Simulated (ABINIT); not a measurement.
# Quasiparticle gap of BiPbO2I (I4mm) in ABINIT

How does a plane-wave GW calculation on BiPbO2I (I4mm) run from the first input to the gap?

Calculated with ABINIT 10.8.3; PBEsol and many-body steps on it, plane waves.

Report form: the programs' logs are mostly left out.

### 1. The starting structure

Symmetry: I4mm, No. 107, tetragonal system. The conventional cell has a = 4.073 Å, b = 4.073 Å, c = 13.883 Å, α = 90.00°, β = 90.00°, γ = 90.00°. Nearest to Bi lie 4 O at 2.31 Å and 4 I at 3.63 Å. Nearest to Pb lie 4 O at 2.44 Å and 4 I at 3.69 Å. I has 4 Bi at 3.63 Å and 4 Pb at 3.69 Å nearest. O has 2 Bi at 2.31 Å and 2 Pb at 2.44 Å nearest. Farther neighbours and most contacts between anions are not listed.

The cell and positions are those that the Materials Project relaxed with its own functionals (PBE, PBE+U or r2SCAN), kept fixed. Spin-orbit coupling is left out unless a step names it.

### 2. Ground state

This step: ABINIT 10.8.3; DFT, PBEsol, plane waves, norm-conserving pseudopotentials.

The ground-state density comes first.

Input file run.abi:

```
acell 3*1.0 Angstrom
rprim 
  -2.036731000000 2.036731000000 6.941640000000
  2.036731000000 -2.036731000000 6.941640000000
  2.036731000000 2.036731000000 -6.941640000000
ntypat 4
znucl 83 82 53 8
natom 5
typat 1 2 3 4 4
xred 
  0.334222000000 0.334222000000 0.000000000000
  0.659568000000 0.659568000000 0.000000000000
  0.993347000000 0.993347000000 0.000000000000
  0.756431000000 0.256431000000 0.500000000000
  0.256431000000 0.756431000000 0.500000000000
pp_dirpath "pseudos"
pseudos "Bi.upf, Pb.upf, I.upf, O.upf"
ecut 42
ngkpt 6 6 6
nshiftk 1
shiftk 0 0 0
kptopt 1
chksymbreak 0
nband 43
occopt 1
tolvrs 1e-08
nstep 60
prtwf 0
optforces 0
optstress 0
indata_prefix "in"
outdata_prefix "out"
tmpdata_prefix "tmp"
```

Run with:

```sh
$ OMP_NUM_THREADS=1 mpirun -n 8 abinit run.abi > log
```

Wall time 8.6 min (8 MPI ranks of Arm Neoverse N1, shared host); peak memory 2.6 GiB.

This step gave:

* total energy: -16291.4601 eV
* gap: 1.687 eV
* k of the valence top: 0.5, 0.5, 0.3333
* k of the conduction bottom: 0, 0, 0
* least direct gap: 2.162 eV

The gap is indirect, with the least direct gap 0.48 eV higher.

### 3. Bands along the symmetry lines

Levels along a band path, at the cheap level, show where the edges lie and whether the meshes to come will hold them.

Input file run.abi:

```
acell 3*1.0 Angstrom
rprim 
  -2.036731000000 2.036731000000 6.941640000000
  2.036731000000 -2.036731000000 6.941640000000
  2.036731000000 2.036731000000 -6.941640000000
ntypat 4
znucl 83 82 53 8
natom 5
typat 1 2 3 4 4
xred 
  0.334222000000 0.334222000000 0.000000000000
  0.659568000000 0.659568000000 0.000000000000
  0.993347000000 0.993347000000 0.000000000000
  0.756431000000 0.256431000000 0.500000000000
  0.256431000000 0.756431000000 0.500000000000
pp_dirpath "pseudos"
pseudos "Bi.upf, Pb.upf, I.upf, O.upf"
ecut 42
iscf -2
irdden 1
kptopt 0
nkpt 40
kpt 
  0.00000000 0.00000000 0.00000000
  0.00000000 0.00000000 0.12500000
  0.00000000 0.00000000 0.25000000
  0.00000000 0.00000000 0.37500000
  0.00000000 0.00000000 0.50000000
  0.06250000 0.06250000 0.43750000
  0.12500000 0.12500000 0.37500000
  0.18750000 0.18750000 0.31250000
  0.25000000 0.25000000 0.25000000
  0.18750000 0.31250000 0.18750000
  0.12500000 0.37500000 0.12500000
  0.06250000 0.43750000 0.06250000
  0.00000000 0.50000000 0.00000000
  0.00000000 0.37500000 0.00000000
  0.00000000 0.25000000 0.00000000
  0.00000000 0.12500000 0.00000000
  0.00000000 0.00000000 0.00000000
  0.12500000 0.12500000 -0.12500000
  0.25000000 0.25000000 -0.25000000
  0.37500000 0.37500000 -0.37500000
  0.50000000 0.50000000 -0.50000000
  0.44288051 0.55711949 -0.44288051
  0.38576102 0.61423899 -0.38576102
  0.32864152 0.67135848 -0.32864152
  0.27152203 0.72847797 -0.27152203
  -0.27152203 0.27152203 0.27152203
  -0.20364152 0.20364152 0.20364152
  -0.13576102 0.13576102 0.13576102
  -0.06788051 0.06788051 0.06788051
  0.00000000 0.00000000 0.00000000
  0.00000000 0.00000000 0.50000000
  -0.01076101 0.01076101 0.50000000
  -0.02152203 0.02152203 0.50000000
  -0.03228304 0.03228304 0.50000000
  -0.04304405 0.04304405 0.50000000
  0.50000000 0.50000000 -0.04304405
  0.50000000 0.50000000 -0.15728304
  0.50000000 0.50000000 -0.27152203
  0.50000000 0.50000000 -0.38576101
  0.50000000 0.50000000 -0.50000000
istwfk *1
nband 44
nbdbuf 2
tolwfr 1e-08
nstep 40
prtwf 0
prtvol 0
indata_prefix "in"
outdata_prefix "out"
tmpdata_prefix "tmp"
```

Wall time 4.3 min (8 MPI ranks); peak memory 1.4 GiB.

This step gave:

| Item | Value |
| --- | --- |
| gap | 1.721 eV |
| k of the valence top | 0.5, 0.5, -0.3858 |
| k of the conduction bottom | 0, 0, 0 |
| least direct gap | 2.162 eV |

The gap is 1.721 eV, +0.034 eV from the run before at this level.

Electronic bands along the path, in eV, zero at the top of the highest filled band:

```tsv
point	band 34	band 35	band 36	band 37	band 38	band 39	band 40	band 41
Γ	-1.47	-0.49	-0.49	-0.44	1.72	4.45	5.15	5.15
halfway	-1.12	-1.04	-0.67	-0.24	2.38	3.82	4.34	5.17
X	-1.67	-1.16	-0.92	-0.59	2.01	3.69	4.17	4.31
halfway	-1.77	-1.16	-0.95	-0.59	2.18	3.22	4.17	4.80
P	-1.90	-1.16	-0.97	-0.59	2.62	2.62	4.18	5.47
halfway	-1.28	-1.21	-0.98	-0.76	3.14	3.49	4.38	4.96
N	-1.25	-1.01	-0.16	-0.02	3.45	4.17	4.96	5.11
halfway	-1.26	-0.74	-0.27	-0.24	2.90	3.92	4.49	4.98
Γ	-1.47	-0.49	-0.49	-0.44	1.72	4.45	5.15	5.15
halfway	-1.41	-0.44	-0.42	-0.42	1.82	4.08	4.63	4.63
M	-1.31	-0.38	-0.36	-0.36	1.83	3.88	4.29	4.29
halfway	-1.65	-0.71	-0.22	-0.04	2.64	3.94	4.66	5.36
S	-1.58	-0.86	-0.10	-0.03	3.54	4.10	5.00	5.20
jump to S0	-1.58	-0.86	-0.10	-0.03	3.54	4.10	5.00	5.20
halfway	-1.13	-0.75	-0.31	-0.25	3.06	3.85	4.36	5.01
Γ	-1.47	-0.49	-0.49	-0.44	1.72	4.45	5.15	5.15
jump to X	-1.67	-1.16	-0.92	-0.59	2.01	3.69	4.17	4.31
halfway	-1.66	-1.17	-0.95	-0.60	2.05	3.71	4.16	4.31
R	-1.65	-1.21	-1.01	-0.63	2.15	3.76	4.15	4.32
jump to G	-1.65	-1.21	-1.01	-0.63	2.15	3.76	4.15	4.32
halfway	-1.32	-1.03	-1.01	-0.07	2.96	4.36	4.58	5.20
M	-1.31	-0.38	-0.36	-0.36	1.83	3.88	4.29	4.29
```

### 4. Empty states on the mesh, 4×4×4 mesh, 105 bands

The sums over transitions need many empty states on a uniform mesh; this step solves for them.

Input file run.abi:

```
acell 3*1.0 Angstrom
rprim 
  -2.036731000000 2.036731000000 6.941640000000
  2.036731000000 -2.036731000000 6.941640000000
  2.036731000000 2.036731000000 -6.941640000000
ntypat 4
znucl 83 82 53 8
natom 5
typat 1 2 3 4 4
xred 
  0.334222000000 0.334222000000 0.000000000000
  0.659568000000 0.659568000000 0.000000000000
  0.993347000000 0.993347000000 0.000000000000
  0.756431000000 0.256431000000 0.500000000000
  0.256431000000 0.756431000000 0.500000000000
pp_dirpath "pseudos"
pseudos "Bi.upf, Pb.upf, I.upf, O.upf"
ecut 42
ngkpt 4 4 4
nshiftk 1
shiftk 0 0 0
kptopt 1
chksymbreak 0
iscf -2
irdden 1
istwfk *1
nband 105
nbdbuf 8
tolwfr 1e-09
nstep 60
prtvol 0
indata_prefix "in"
outdata_prefix "out"
tmpdata_prefix "tmp"
```

Run time: 5 min. Hardware: 8 MPI ranks; peak memory 1.3 GiB; 40 min of CPU time.

Numbers from this step:

| Item | Value |
| --- | --- |
| gap | 1.746 eV |
| k of the valence top | 0.5, 0, 0 |
| k of the conduction bottom | 0, 0, 0 |
| least direct gap | 2.162 eV |
| k points computed | 13 |
| lowest point of the top converged band, above the valence top | 31.82 eV |

On this mesh the gap is 1.746 eV. The earlier step found 1.687 eV, so this mesh misses an edge.

### 5. Screening, 4×4×4 mesh, 97 bands, screening to 95.2 eV

The RPA dielectric matrix is built and inverted for each q.

This step: RPA screening on PBEsol, plane waves, norm-conserving pseudopotentials.

run.abi: that of step 4 with these lines changed.

```diff
@@ -23,10 +23,11 @@
 chksymbreak 0
-iscf -2
-irdden 1
 istwfk *1
-nband 105
-nbdbuf 8
-tolwfr 1e-09
-nstep 60
-prtvol 0
+occopt 1
+irdwfk 1
+optdriver 3
+nband 97
+ecuteps 3.5
+inclvkb 2
+awtr 1
+symchi 1
 indata_prefix "in"
```

Run time: 32 min. Hardware: 8 MPI ranks; peak memory 29 GiB; 4.2 h of CPU time.

This step gave:

```yaml
eps_infinity_with_local_fields_on_this_mesh_along_the_program_s_q_direction: 8.149
the_same_without_local_fields: 9.015
plasma_frequency: 29.76 eV
plane_waves_in_the_screening_matrix: 247
```

Local fields lower ε∞ by 10 %.

### 6. Self-energy, 4×4×4 mesh, 97 bands, screening to 95.2 eV

The self-energy is evaluated for the states that the input lists, and the levels follow from it, in one-shot runs by the linearised quasiparticle equation.

This step: G0W0 on PBEsol, plane waves, norm-conserving pseudopotentials.

run.abi: that of step 5 with these lines changed.

```diff
@@ -26,8 +26,17 @@
 irdwfk 1
-optdriver 3
+optdriver 4
 nband 97
+gwcalctyp 0
+ecutsigx 42
+symsigma 1
+nkptgw 2
+kptgw 
+  0.5000000000 0.0000000000 0.0000000000
+  0.0000000000 0.0000000000 0.0000000000
+bdgw 
+  36 39
+  35 39
 ecuteps 3.5
-inclvkb 2
-awtr 1
-symchi 1
+irdscr 1
+ppmodel 1
 indata_prefix "in"
```

Elapsed: 49 s, on 8 MPI ranks; peak memory 10 GiB.

This step gave:

```
G0W0 gap on the points computed              : 2.619 eV
starting gap on the mesh                     : 1.746 eV
k of the valence top                         : 0.5, 0, 0
k of the conduction bottom                   : 0, 0, 0
Z at the valence top                         : 0.787
Z at the conduction bottom                   : 0.826
least direct G0W0 gap on the computed points : 2.650 eV
```

The gap on the mesh goes from 1.75 eV to 2.62 eV, a correction of +0.87 eV. The start differs from the 1.69 eV found before because the two sample other k points.

Limits: finite bands, cutoff and mesh; no spin-orbit coupling. v1 is the top filled band, c1 the lowest empty one. The levels before and after the correction (eV, zero at the valence-band top of each column):

```tsv
	conduction bottom	valence top
Kohn-Sham	1.75	0.00
G0W0	2.62	0.00
```

```tsv
	level	energy (eV)
Kohn-Sham	(0.5 0 0) v2	-0.135
Kohn-Sham	(0.5 0 0) v1	0.000
Kohn-Sham	(0.5 0 0) c1	3.473
Kohn-Sham	(0.5 0 0) c2	4.194
Kohn-Sham	Γ v3-v2	-0.463
Kohn-Sham	Γ v1	-0.417
Kohn-Sham	Γ c1	1.746
Kohn-Sham	Γ c2	4.480
G0W0	(0.5 0 0) v2	0.000
G0W0	(0.5 0 0) v1	-0.752
G0W0	(0.5 0 0) c1	4.597
G0W0	(0.5 0 0) c2	5.559
G0W0	Γ v3-v2	-1.139
G0W0	Γ v1	-0.031
G0W0	Γ c1	2.619
G0W0	Γ c2	5.530
```

### 7. Where the time went

Times are wall times on 8 MPI ranks of Arm Neoverse N1, shared host, good to a factor of about two.

```tsv
step	time	share	memory (GiB)
ground state	8.6 min	17 %	2.6
bands along the symmetry lines	4.3 min	8 %	1.4
empty states on the mesh	5 min	10 %	1.3
screening	32 min	63 %	29
self-energy	49 s	2 %	10
```

### 8. Summary of results

```yaml
pbesol_gap: 1.69 eV, indirect
g0w0_gap_on_the_mesh: 2.62 eV
g0w0_gap_over_the_zone_rigid_shift: 2.56 eV
gw_settings: 4×4×4 mesh, 97 bands, screening to 95.2 eV, Godby-Needs plasmon pole
known_limits: not at the basis limit; no spin-orbit coupling
```

What this shows: G0W0 moves the gap on the mesh from 1.75 eV to 2.62 eV (+0.87 eV), with Z of 0.79 and 0.83 at the edges. The mesh misses the band edges by 0.06 eV in all; a rigid shift gives 2.56 eV for the zone. Local fields lower the RPA ε∞ on this mesh from 9.02 to 8.15. Only 2 of the mesh's irreducible points were corrected, so a valley elsewhere could overtake. The dearest step here is «screening». Bands and cutoff are finite, so the gap is not at the basis limit. The miss can reach some tenths of an eV and take either sign; the mesh is an error of its own. In the G0W0 run levels were corrected at 2 k points alone, so a gap called «on the mesh» is the least over those, and an edge elsewhere would be missed. A denser mesh or path gives a starting gap of 1.69 eV: the GW mesh misses a band edge, so its gaps are not the fundamental one. Where an edge is built on 6p states of lead, bismuth or thallium, scalar-relativistic gaps usually stand too wide, by a few tenths to over one eV. The many-body steps are scalar-relativistic: spin-orbit coupling is not in them.

[Paths, hosts, dates, memory and timing lines, banners, echoed tables and standing remarks are left out of the program output.]

[Logs are printed without paths, hosts, clocks, repeated set-up lines and the standing remarks that a program may print on its own settings, such as how far it seeks lower states.]

[Runs of the session that timed out or met a known fault of the program may be left out.]

[Hosts, paths, dates, database ids (printed as entryN), source tags and the programs' standing remarks are cut or masked in the printed files.]

[G0W0 gaps are taken among the corrected bands and points alone; a level outside them can change the order at an edge.]

[Where the unnamed code stands beside ABINIT at settings called matched, ABINIT's density can come from a denser mesh and the files from another edition; pairs whose starting gaps differed by over 0.03 eV were left out, so agreement reads better than it is.]
